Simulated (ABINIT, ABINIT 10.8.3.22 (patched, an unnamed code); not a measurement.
# A GW chain in ABINIT: BeTe (F-43m)

Aim: the G0W0 gap of BeTe (F-43m) on LDA, step by step.

Main program and level: ABINIT 10.8.3.22 (patched build); LDA and many-body steps on it, plane waves.

The database entry behind the starting cell differs from later determinations by our own check (an axis about 1.5 % short against later determinations), so it need not match the best structure at ambient conditions.

## 1. Starting point

Symmetry: F-43m, No. 216, cubic system. Conventional cell: a = 5.540 Å, b = 5.540 Å, c = 5.540 Å, α = 90.00°, β = 90.00°, γ = 90.00°. Nearest to Be lie 4 Te at 2.40 Å. Nearest to Te lie 4 Be at 2.40 Å. Farther neighbours and most contacts between anions are not listed.

The cell and positions come from the Crystallography Open Database and are kept as given unless a step says otherwise. Spin-orbit coupling is left out unless a step names it.

## 2. Ground state

This step: ABINIT 10.8.3.22 (patched build); DFT, LDA, plane waves, norm-conserving pseudopotentials.

The ground-state density comes first.

run.abi reads:

```
acell 3*1.0 Angstrom
rprim 
  0.000000000000 2.770000000000 2.770000000000
  2.770000000000 0.000000000000 2.770000000000
  2.770000000000 2.770000000000 -0.000000000000
ntypat 2
znucl 4 52
natom 2
typat 1 2
xred 
  0.000000000000 0.000000000000 0.000000000000
  0.250000000000 0.250000000000 0.250000000000
pp_dirpath "pseudos"
pseudos "Be.upf, Te.upf"
ecut 38
ngkpt 6 6 6
nshiftk 1
shiftk 0 0 0
kptopt 1
chksymbreak 0
nband 15
occopt 1
tolvrs 1e-10
nstep 60
prtwf 0
optforces 0
optstress 0
indata_prefix "in"
outdata_prefix "out"
tmpdata_prefix "tmp"
```

Started as:

```
abinit run.abi > log
```

Numbers of over 12 decimals in the logs are rounded to 6 here.

The log of the run:

```text
.Version 10.8.3.22 of ABINIT. v10.8.2 released Aug 2026.

 Symmetries : space group F-4 3 m (#216); Bravais cF (face-center cubic)
================================================================================
 Values of the parameters that define the memory need of the present run
     intxc =       0    ionmov =       0      iscf =       7    lmnmax =       6
     lnmax =       6     mgfft =      45  mpssoang =       3    mqgrid =    3001
     natom =       2  nloc_mem =       1    nspden =       1   nspinor =       1
    nsppol =       1      nsym =      24    n1xccc =    2501    ntypat =       2
    occopt =       1   xclevel =       1
-    mband =          15        mffmem =           1         mkmem =          16
       mpw =        3224          nfft =       91125          nkpt =          16
================================================================================
  Rough estimation (10% accuracy) of disk space for files :
================================================================================

--------------------------------------------------------------------------------
------------- Echo of variables that govern the present computation ------------
--------------------------------------------------------------------------------
 -outvars: echo values of preprocessed input variables --------
            acell      1.8897261259E+00  1.8897261259E+00  1.8897261259E+00 Bohr

      chksymbreak           0
             ecut      3.80000000E+01 Hartree
-          fftalg         112

              ixc       -1012
              kpt      0.00000000E+00  0.00000000E+00  0.00000000E+00
                       1.66666667E-01  0.00000000E+00  0.00000000E+00
                       3.33333333E-01  0.00000000E+00  0.00000000E+00
                       5.00000000E-01  0.00000000E+00  0.00000000E+00
                       1.66666667E-01  1.66666667E-01  0.00000000E+00
                       3.33333333E-01  1.66666667E-01  0.00000000E+00
                       5.00000000E-01  1.66666667E-01  0.00000000E+00
                      -3.33333333E-01  1.66666667E-01  0.00000000E+00
                      -1.66666667E-01  1.66666667E-01  0.00000000E+00
   [... 5 further rows ...]
                      -3.33333333E-01  3.33333333E-01  1.66666667E-01
                      -3.33333333E-01  5.00000000E-01  1.66666667E-01
         kptrlatt        6    0    0      0    6    0      0    0    6
          kptrlen      4.44165564E+01
P           mkmem          16
            natom           2
            nband          15
            ngfft          45      45      45
             nkpt          16
            nstep          60
             nsym          24
           ntypat           2
              occ      2.000000  2.000000  2.000000  2.000000  2.000000  2.000000
                       2.000000  2.000000  2.000000  2.000000  0.000000  0.000000
[...]
optforces           0
        optstress           0
            prtwf           0
            rprim      0.0000000000E+00  2.7700000000E+00  2.7700000000E+00
[...]
spgroup         216

           tolvrs      1.00000000E-10

             xred      0.0000000000E+00  0.0000000000E+00  0.0000000000E+00
[...]
znucl        4.00000   52.00000

================================================================================

 chkinp: Checking input parameters for consistency.

================================================================================
== DATASET  1 ==================================================================
-   mpi_nproc: 1, omp_nthreads: -1 (-1 if OMP is not activated)

--- !DatasetInfo
iteration_state: {dtset: 1, }
dimensions: {natom: 2, nkpt: 16, mband: 15, nsppol: 1, nspinor: 1, nspden: 1, mpw: 3224, }
cutoff_energies: {ecut:  38.0, pawecutdg:  -1.0, }
electrons: {nelect:   2.00000000E+01, charge:   0.00000000E+00, occopt:   1.00000000E+00, tsmear:   1.00000000E-02, }

 Real(R)+Recip(G) space primitive vectors, cartesian coordinates (Bohr,Bohr^-1):
 R(1)=  0.0000000  5.2345414  5.2345414  G(1)= -0.0955194  0.0955194  0.0955194
 R(2)=  5.2345414  0.0000000  5.2345414  G(2)=  0.0955194 -0.0955194  0.0955194
 R(3)=  5.2345414  5.2345414  0.0000000  G(3)=  0.0955194  0.0955194 -0.0955194
 Unit cell volume ucvol=  2.8685730E+02 bohr^3
 Angles (23,13,12)=  6.00000000E+01  6.00000000E+01  6.00000000E+01 degrees

 getcut: wavevector=  0.0000  0.0000  0.0000  ngfft=  45  45  45
         ecut(hartree)=     38.000   => boxcut(ratio)=   2.14191

--- Pseudopotential description ------------------------------------------------
- Be Generated using ONCVPSP code by D. R. Hamann
-  4.00000   4.00000  180309                  znucl, zion, pspdat
12 -1012 1 -1 1358                            pspcod,pspxc,lmax,lloc,mmax
     nproj     2     2     0
  pspatm : epsatm=    2.74190561
         --- l  ekb(1:nproj) -->
[...]
pspatm: atomic psp has been read  and splines computed

- Te Generated using ONCVPSP code by D. R. Hamann
- 52.00000  16.00000  180309                  znucl, zion, pspdat
12 -1012 2 -1 1278                            pspcod,pspxc,lmax,lloc,mmax
     nproj     2     2     2
  pspatm : epsatm=   36.15519577
         --- l  ekb(1:nproj) -->
[...]
2   -5.964186   -1.845108
 pspatm: atomic psp has been read  and splines computed

   7.77942028E+02                                ecore*ucvol(ha*bohr**3)
--------------------------------------------------------------------------------

_setup2: Arith. and geom. avg. npw (full set) are    3210.606    3210.593

================================================================================

--- !BeginCycle
iteration_state: {dtset: 1, }
solver: {iscf: 7, nstep: 60, nline: 4, wfoptalg: 0, }
tolerances: {tolvrs: 1.00E-10, }

     iter   Etot(hartree)      deltaE(h)  residm     vres2
 ETOT  1  -118.44554838843    -1.184E+02 1.467E-01 4.483E+01
 ETOT  2  -118.48798351545    -4.244E-02 5.234E-02 1.461E+00
 ETOT  3  -118.48812336356    -1.398E-04 2.893E-03 1.229E-01
 ETOT  4  -118.48813217032    -8.807E-06 8.352E-04 2.726E-03
 ETOT  5  -118.48813226425    -9.393E-08 4.693E-05 5.802E-05
 ETOT  6  -118.48813226650    -2.245E-09 8.587E-05 1.434E-06
 ETOT  7  -118.48813226662    -1.284E-10 1.254E-05 9.383E-08
 ETOT  8  -118.48813226664    -1.749E-11 2.353E-05 2.895E-09
 ETOT  9  -118.48813226664     3.652E-12 3.257E-06 1.396E-11

 At SCF step    9       vres2   =  1.40E-11 < tolvrs=  1.00E-10 =>converged.

--- !ResultsGS
iteration_state: {dtset: 1, }
comment   : Summary of ground state results
lattice_vectors:
- [  0.0000000,   5.2345414,   5.2345414, ]
- [  5.2345414,   0.0000000,   5.2345414, ]
- [  5.2345414,   5.2345414,  -0.0000000, ]
lattice_lengths: [   7.40276,    7.40276,    7.40276, ]
lattice_angles: [ 60.000,  60.000,  60.000, ] # degrees, (23, 13, 12)
lattice_volume:   2.8685730E+02
convergence: {deltae:  3.652E-12, res2:  1.396E-11, residm:  3.257E-06, diffor:  0.000E+00, }
etotal    :  -1.18488132E+02
entropy   :   0.00000000E+00
fermie    :   1.64525466E-01
cartesian_stress_tensor: null
pressure_GPa: null
xred      :
- [  0.0000E+00,   0.0000E+00,   0.0000E+00, Be]
- [  2.5000E-01,   2.5000E-01,   2.5000E-01, Te]
cartesian_forces: null
force_length_stats: {min: null, max: null, mean: null, }

 Integrated electronic density in atomic spheres:
 ------------------------------------------------
 Atom  Sphere_radius  Integrated_density
    1        2.00000          3.06886850
    2        2.00000         12.03279433
================================================================================

 ----iterations are completed or convergence reached----

 Mean square residual over all n,k,spin=   23.896E-09; max=  32.568E-07
 reduced coordinates (array xred) for    2 atoms
       0.000000000000      0.000000000000      0.000000000000
       0.250000000000      0.250000000000      0.250000000000
 rms dE/dt=  0.0000E+00; max dE/dt=  0.0000E+00; dE/dt below (all hartree)
    1       0.000000000000      0.000000000000      0.000000000000
    2       0.000000000000      0.000000000000      0.000000000000

 cartesian coordinates (angstrom) at end:
    1      0.000000     0.000000     0.000000
    2      1.385000     1.385000     1.385000
 length scales=  1.889726125908  1.889726125908  1.889726125908 bohr
              =  1.000000000000  1.000000000000  1.000000000000 angstroms
 prteigrs : about to open file out_EIG
 Fermi (or HOMO) energy (hartree) =   0.16453   Average Vxc (hartree)=  -0.37225
 Eigenvalues (hartree) for nkpt=  16  k points:
 kpt#   1, nband= 15, wtk=  0.00463, kpt=  0.0000  0.0000  0.0000 (reduced coord)
  -3.46237   -1.16841   -1.16841   -1.16841   -1.16781   -1.16781   -0.30130    0.16453
   0.16453    0.16453    0.29684    0.29684    0.29684    0.31389    0.47521
 prteigrs : prtvol=0 or 1, do not print more k-points.

--- !EnergyTerms
iteration_state     : {dtset: 1, }
comment             : Components of total free energy in Hartree
kinetic             :  6.53410275475861E+01
hartree             :  2.94486241613877E+01
xc                  : -2.65996765728328E+01
Ewald energy        : -6.44626813141944E+01
psp_core            :  2.71194782355423E+00
local_psp           : -8.78257416496728E+01
non_local_psp       : -3.71016322624657E+01
total_energy        : -1.18488132266638E+02
total_energy_eV     : -3.22422633267236E+03
band_energy         : -1.87845725984796E+01

== END DATASET(S) ==============================================================
================================================================================

 -outvars: echo values of variables after computation  --------
           etotal     -1.1848813227E+02
            nband          15
             nkpt          16
          spgroup         216
 [... the other variables as echoed above ...]

 Calculation completed.
```

It took 24 s on 1 MPI rank of Arm Neoverse V1, shared host; peak memory 0.08 GiB.

Numbers from this step:

* total energy: -3224.2263 eV
* gap: 1.775 eV
* k of the valence top: 0, 0, 0
* k of the conduction bottom: 0.5, 0.5, 0
* least direct gap: 3.600 eV

The gap is indirect, with the least direct gap 1.83 eV higher.

(Part 1 of 3 ends here.)

[Paths, hosts, dates, memory and timing lines, banners, echoed tables and standing remarks are left out of the program output.]

[Logs are printed without paths, hosts, clocks, repeated set-up lines and the standing remarks that a program may print on its own settings, such as how far it seeks lower states.]

[Runs of the session that timed out or met a known fault of the program may be left out.]

[Hosts, paths, dates, database ids (printed as entryN), source tags and the programs' standing remarks are cut or masked in the printed files.]

[G0W0 gaps are taken among the corrected bands and points alone; a level outside them can change the order at an edge.]

[Where the unnamed code stands beside ABINIT at settings called matched, ABINIT's density can come from a denser mesh and the files from another edition; pairs whose starting gaps differed by over 0.03 eV were left out, so agreement reads better than it is.]
